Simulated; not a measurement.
# Diamond (Fd-3m, 2 atoms a cell): a band-gap study from PBE to G0W0 at the band limit, part 3 of 3

Aim: a best estimate of the quasiparticle gap of Diamond (Fd-3m, 2 atoms a cell), with each correction and its cost laid out.

Density functionals, hybrids, G0W0, plane waves, PAW. Known limits of the many-body steps: not at the basis limit; coarse k mesh.

So far. Step 12 (G0W0@PBE, 6×6×6 mesh, 33 empty bands, screening to 120 …): Against the run with 8×8×8 mesh, 33 empty bands, screening to 120 eV, PAW set soft_1 files, the gap moves by +0.06 eV. A band edge is found at another k point on this mesh. Step 13 (G0W0@HSE06, 8×8×8 mesh, 33 empty bands, screening to …): Against the run with 8×8×8 mesh, 33 empty bands, screening to 120 eV, PAW set soft_1 files on PBE, the gap moves by +0.40 eV, while the start moved by +1.15 eV.

In doubt: masses and optical values from hybrid runs of this build are listed as unsure (step 13), which bears on the screening that GW takes from such a start.

### 14. G0W0@PBE, 8×8×8 mesh, 33 empty bands, screening to 120 eV, plasmon pole, PAW set soft_1 files

A plasmon pole stands in for the full frequency dependence of the screening; this run shows what that costs in accuracy.

This step: G0W0 on PBE, plane waves, PAW; PAW set soft_1.

input.yaml reads:

```yaml
crystal:
  lattice:
    - [0.0, 1.78337, 1.78337]
    - [1.78337, 0.0, 1.78337]
    - [1.78337, 1.78337, 0.0]
  atoms:
    - { symbol: C, position: [0.0, 0.0, 0.0] }
    - { symbol: C, position: [0.25, 0.25, 0.25] }
kpoints:
  mp_grid: { grid: [8, 8, 8] }
hamiltonian:
  xc: pbe
  pseudopotentials: { kind: paw, paw: { folder: soft_1 } }
scf:
  occupations: { method: fixed }
gw:
  n_empty_bands: 33
  ecut_chi: 120
  qp_bands: [v2, c2]
  qp_kpoints: band_edges
  screening: { model: godby_needs }
```

Run with:

```bash
$ dft run input.yaml --threads 3 --pin off --max-ram 92160MiB --backend cuda --events-out ev --progress --plain --runs-dir out --devices 1 --max-vram 13GiB
```

Numbers of over 12 decimals in the logs are rounded to 6 here.

Output:

```text
GPUs: using 1 of 1 available (devices: 1).
[...]
GPU FFT provider: cuFFT
GPU libraries: cuBLAS 13.8.2, cuFFT 12.4.0, cuSOLVER 12.3.4
Crystal: 2 atoms, lattice volume = 11.344 Å³
Basis set: ecut = 420 eV, 229 PW (Γ)
Bands: 8, of which v1, the nominal top of the filled ones, is band 4 counted from 1 (3 counted from 0)
Symmetry: 48 space group operations
[...]
k-points: 29 of 512
[...]
1     6     19.7965   -10.1919    -5.0806   -16.5994  0.8316    21.1294    21.1235  root
[...]
28     3      5.0186   -20.7255     4.2560   -15.4497  0.8171     4.0067     3.9989  root
    28     4      5.0186   -20.7255     4.2560   -15.4497  0.8171     4.0067     3.9989  root
    28     5     23.9675    -7.7279    -6.0064   -14.8953  0.8333    25.1420    25.1285  root
    28     6     23.9675    -7.7279    -6.0064   -14.8953  0.8333    25.1420    25.1285  root
[key lines of the parts left out:]
SCF converged after 5 iterations
Free energy (F): -501.613649 eV
Fermi energy:    13.347481 eV
```

Run time: 19 s. Hardware: 1 × NVIDIA H100 80GB HBM3 (shared by 6 runs) with 3 threads of AMD EPYC 7R13 (Zen 3), shared host; peak memory 0.93 GiB.

Numbers from this step:

| Item | Value |
| --- | --- |
| bands summed | 37 |
| plasmon-pole fit frequency | 31.18 eV |
| RPA ε∞ on this mesh (eigenvalues) | 5.772, 5.772, 5.772 |
| plane waves in the screening matrix | 27 |
| G0W0 gap on the mesh | 5.308 eV |
| k of the valence top | 0, 0, 0 |
| k of the conduction bottom | 0, 0.375, 0.375 |
| starting gap on the mesh | 4.141 eV |
| least direct G0W0 gap on the computed points | 7.216 eV |

Against the run with 8×8×8 mesh, 33 empty bands, screening to 120 eV, PAW set soft_1 files, the gap moves by −0.02 eV.

### 15. G0W0@PBE, 8×8×8 mesh, 33 empty bands, screening to 120 eV, hard PAW files

Other atomic data (hard PAW) test the pseudisation: the cutoff goes from 420 to 820 eV, with the same valence electrons.

This step: G0W0 on PBE, plane waves, PAW.

input.yaml, the sections that differ from step 14:

```yaml
hamiltonian:
  xc: pbe
  pseudopotentials: { kind: paw, source: dft }
gw:
  n_empty_bands: 33
  ecut_chi: 120
  qp_bands: [v2, c2]
  qp_kpoints: band_edges
  screening: { model: contour_deformation }
# crystal, kpoints, scf: as in step 14
```

Output:

```text
GPUs: using 1 of 1 available (devices: 1).
[...]
GPU FFT provider: cuFFT
GPU libraries: cuBLAS 13.8.2, cuFFT 12.4.0, cuSOLVER 12.3.4
Crystal: 2 atoms, lattice volume = 11.344 Å³
Basis set: ecut = 820 eV, 609 PW (Γ)
Bands: 8, of which v1, the nominal top of the filled ones, is band 4 counted from 1 (3 counted from 0)
Symmetry: 48 space group operations
[...]
k-points: 29 of 512
[...]
1     6     19.8158   -10.1984    -5.1124   -16.6138  0.8268    21.1269    21.1188  root
[...]
28     3      5.0419   -20.7179     4.3011   -15.4399  0.7905     4.0558     4.0650  root
    28     4      5.0419   -20.7179     4.3011   -15.4399  0.7905     4.0558     4.0650  root
    28     5     23.9863    -7.7314    -6.0547   -14.9062  0.8196    25.1155    25.1064  root
    28     6     23.9863    -7.7314    -6.0547   -14.9062  0.8196    25.1155    25.1064  root
[key lines of the parts left out:]
SCF converged after 5 iterations
Free energy (F): -501.619008 eV
Fermi energy:    13.359610 eV
```

The job ended after 24 s (1 × NVIDIA H100 80GB HBM3 (shared by 6 runs) with 3 threads; peak memory 0.96 GiB; 19 s of CPU time).

Numbers from this step:

- bands summed: 37
- RPA ε∞ on this mesh (eigenvalues): 5.771, 5.771, 5.771
- plane waves in the screening matrix: 27
- G0W0 gap on the mesh: 5.328 eV
- k of the valence top: 0, 0, 0
- k of the conduction bottom: 0, 0.375, 0.375
- starting gap on the mesh: 4.137 eV
- least direct G0W0 gap on the computed points: 7.234 eV

Against the run with 8×8×8 mesh, 33 empty bands, screening to 120 eV, PAW set soft_1 files, the gap moves by −0.002 eV.

### 16. G0W0@LDA, 8×8×8 mesh, 33 empty bands, screening to 120 eV, PAW set soft_1 files

This step: G0W0 on LDA, plane waves, PAW; PAW set soft_1.

input.yaml: that of step 15 with these lines changed.

```diff
@@ -11,4 +11,4 @@
 hamiltonian:
-  xc: pbe
-  pseudopotentials: { kind: paw, source: dft }
+  xc: lda
+  pseudopotentials: { kind: paw, paw: { folder: soft_1 }, xc_functional: pbe }
 scf:
```

Output:

```text
GPUs: using 1 of 1 available (devices: 1).
[...]
GPU FFT provider: cuFFT
GPU libraries: cuBLAS 13.8.2, cuFFT 12.4.0, cuSOLVER 12.3.4
Crystal: 2 atoms, lattice volume = 11.344 Å³
Basis set: ecut = 420 eV, 229 PW (Γ)
Bands: 8, of which v1, the nominal top of the filled ones, is band 4 counted from 1 (3 counted from 0)
Symmetry: 48 space group operations
[...]
k-points: 29 of 512
[...]
1     6     19.4851   -10.2219    -5.1718   -16.9184  0.8259    21.0212    21.0098  root
[...]
28     3      4.7283   -20.7083     4.2547   -15.6973  0.7891     3.9664     3.9721  root
    28     4      4.7283   -20.7083     4.2547   -15.6973  0.7891     3.9664     3.9721  root
    28     5     23.5365    -7.7573    -6.1259   -15.3154  0.8193    24.9838    24.9687  root
    28     6     23.5365    -7.7573    -6.1259   -15.3154  0.8193    24.9838    24.9687  root
[key lines of the parts left out:]
SCF converged after 6 iterations
Free energy (F): -485.975572 eV
Fermi energy:    13.093790 eV
```

Run time: 14 s. Hardware: 1 × NVIDIA H100 80GB HBM3 (shared by 6 runs) with 3 threads; peak memory 0.92 GiB; 11 s of CPU time.

This step gave:

```yaml
bands_summed: 37
rpa_eps_infinity_on_this_mesh_eigenvalues: 5.801, 5.801, 5.801
plane_waves_in_the_screening_matrix: 27
g0w0_gap_on_the_mesh: 5.300 eV
k_of_the_valence_top: 0, 0, 0
k_of_the_conduction_bottom: 0, 0.375, 0.375
starting_gap_on_the_mesh: 4.107 eV
least_direct_g0w0_gap_on_the_computed_points: 7.203 eV
```

Against the run with 8×8×8 mesh, 33 empty bands, screening to 120 eV, PAW set soft_1 files on HSE06, the gap moves by −0.43 eV, while the start moved by −1.18 eV.

### 17. The ladder

Times are wall times on 1 × NVIDIA H100 80GB HBM3 (shared by 6 runs) with 3 threads of AMD EPYC 7R13 (Zen 3), shared host, good to a factor of about two. G0W0 rows are gaps on the mesh, lowered by the amount that the mesh misses the start's edges, a rough step that assumes the same correction there.

```tsv
level	gap (eV)	least direct gap (eV)	time
PBE	4.14	5.59	12 s
LDA	4.11	5.54	9.5 s
r2SCAN	4.35	5.88	12 s
HSE06	5.29	6.98	14 s
PBE0	6.04	7.70	30 s
DDH-PBE0	5.43	7.03	26 s
G0W0@PBE (12 empty bands)	5.06	-	17 s
G0W0@PBE (33 empty bands)	5.33	-	14 s
G0W0@PBE (72 empty bands)	5.47	-	17 s
G0W0@PBE (33 empty bands, 6×6×6)	5.37	-	9.9 s
G0W0@HSE06 (33 empty bands)	5.73	-	33 s
G0W0@PBE (33 empty bands, plasmon pole)	5.31	-	19 s
G0W0@PBE (33 empty bands, hard PAW)	5.33	-	24 s
G0W0@LDA (33 empty bands)	5.30	-	14 s
```

### 18. Adding up the best estimate

```tsv
term	eV	running total (eV)
G0W0 on the mesh, top rung	5.472	5.472
to the limit, by a line in one over the bands through the two top rungs	+0.135	5.607
```

Changes that are not added in, each against a run with equal bands and cutoff:

```tsv
change	eV
start HSE06	+0.40
plasmon pole in place of full frequency	−0.02
hard PAW files	−0.002
start LDA	−0.03
```

### 19. Outcome

```yaml
pbe_gap: 4.14 eV, indirect
hse06: 5.29 eV
pbe0: 6.04 eV
ddh_pbe0: 5.43 eV
g0w0_top_rung_on_the_mesh: 5.47 eV
best_estimate_g0w0_pbe: 5.61 eV
gw_settings_of_the_top_rung: 8×8×8 mesh, 72 empty bands, screening to 200 eV, PAW set soft_1 files
known_limits: one-shot GW, static lattice
```

The best estimate for G0W0@PBE is 5.61 eV, indirect by PBE, against 4.14 eV at the start. The pair of rungs below gives a limit −0.07 eV away. Of the changes left open the largest, +0.40 eV, comes from starting at HSE06. Among the functionals DDH-PBE0 comes nearest: −0.18 eV from the estimate. That ranking leans on the start chosen for G0W0. The RPA ε∞ on the GW mesh averages 5.6 against 5.8 from perturbation theory, which takes a denser mesh of its own and holds the xc response as well. All runs took 4.4 min, 55 % of it in G0W0. Against experiment, by the best estimate: the gap of 5.61 eV lies +0.14 eV from the measured 5.47 eV (kind not stated, quoted 2024); the gap of 5.61 eV lies +0.11 eV from the measured 5.5 eV (kind not stated, quoted 2019). The calculation has static nuclei and no excitons; a measured gap holds zero-point and thermal motion, which mostly lowers it.

[Paths, hosts, dates, memory and timing lines, banners, echoed tables and standing remarks are left out of the program output.]

[Logs are printed without paths, hosts, clocks, repeated set-up lines and the standing remarks that a program may print on its own settings, such as how far it seeks lower states.]

[Runs of the session that timed out or met a known fault of the program may be left out.]

[Cells called generated may have been cut or substituted from an entry of the Crystallography Open Database or the Materials Project.]

[Hosts, paths, dates, database ids (printed as entryN), source tags and the programs' standing remarks are cut or masked in the printed files.]
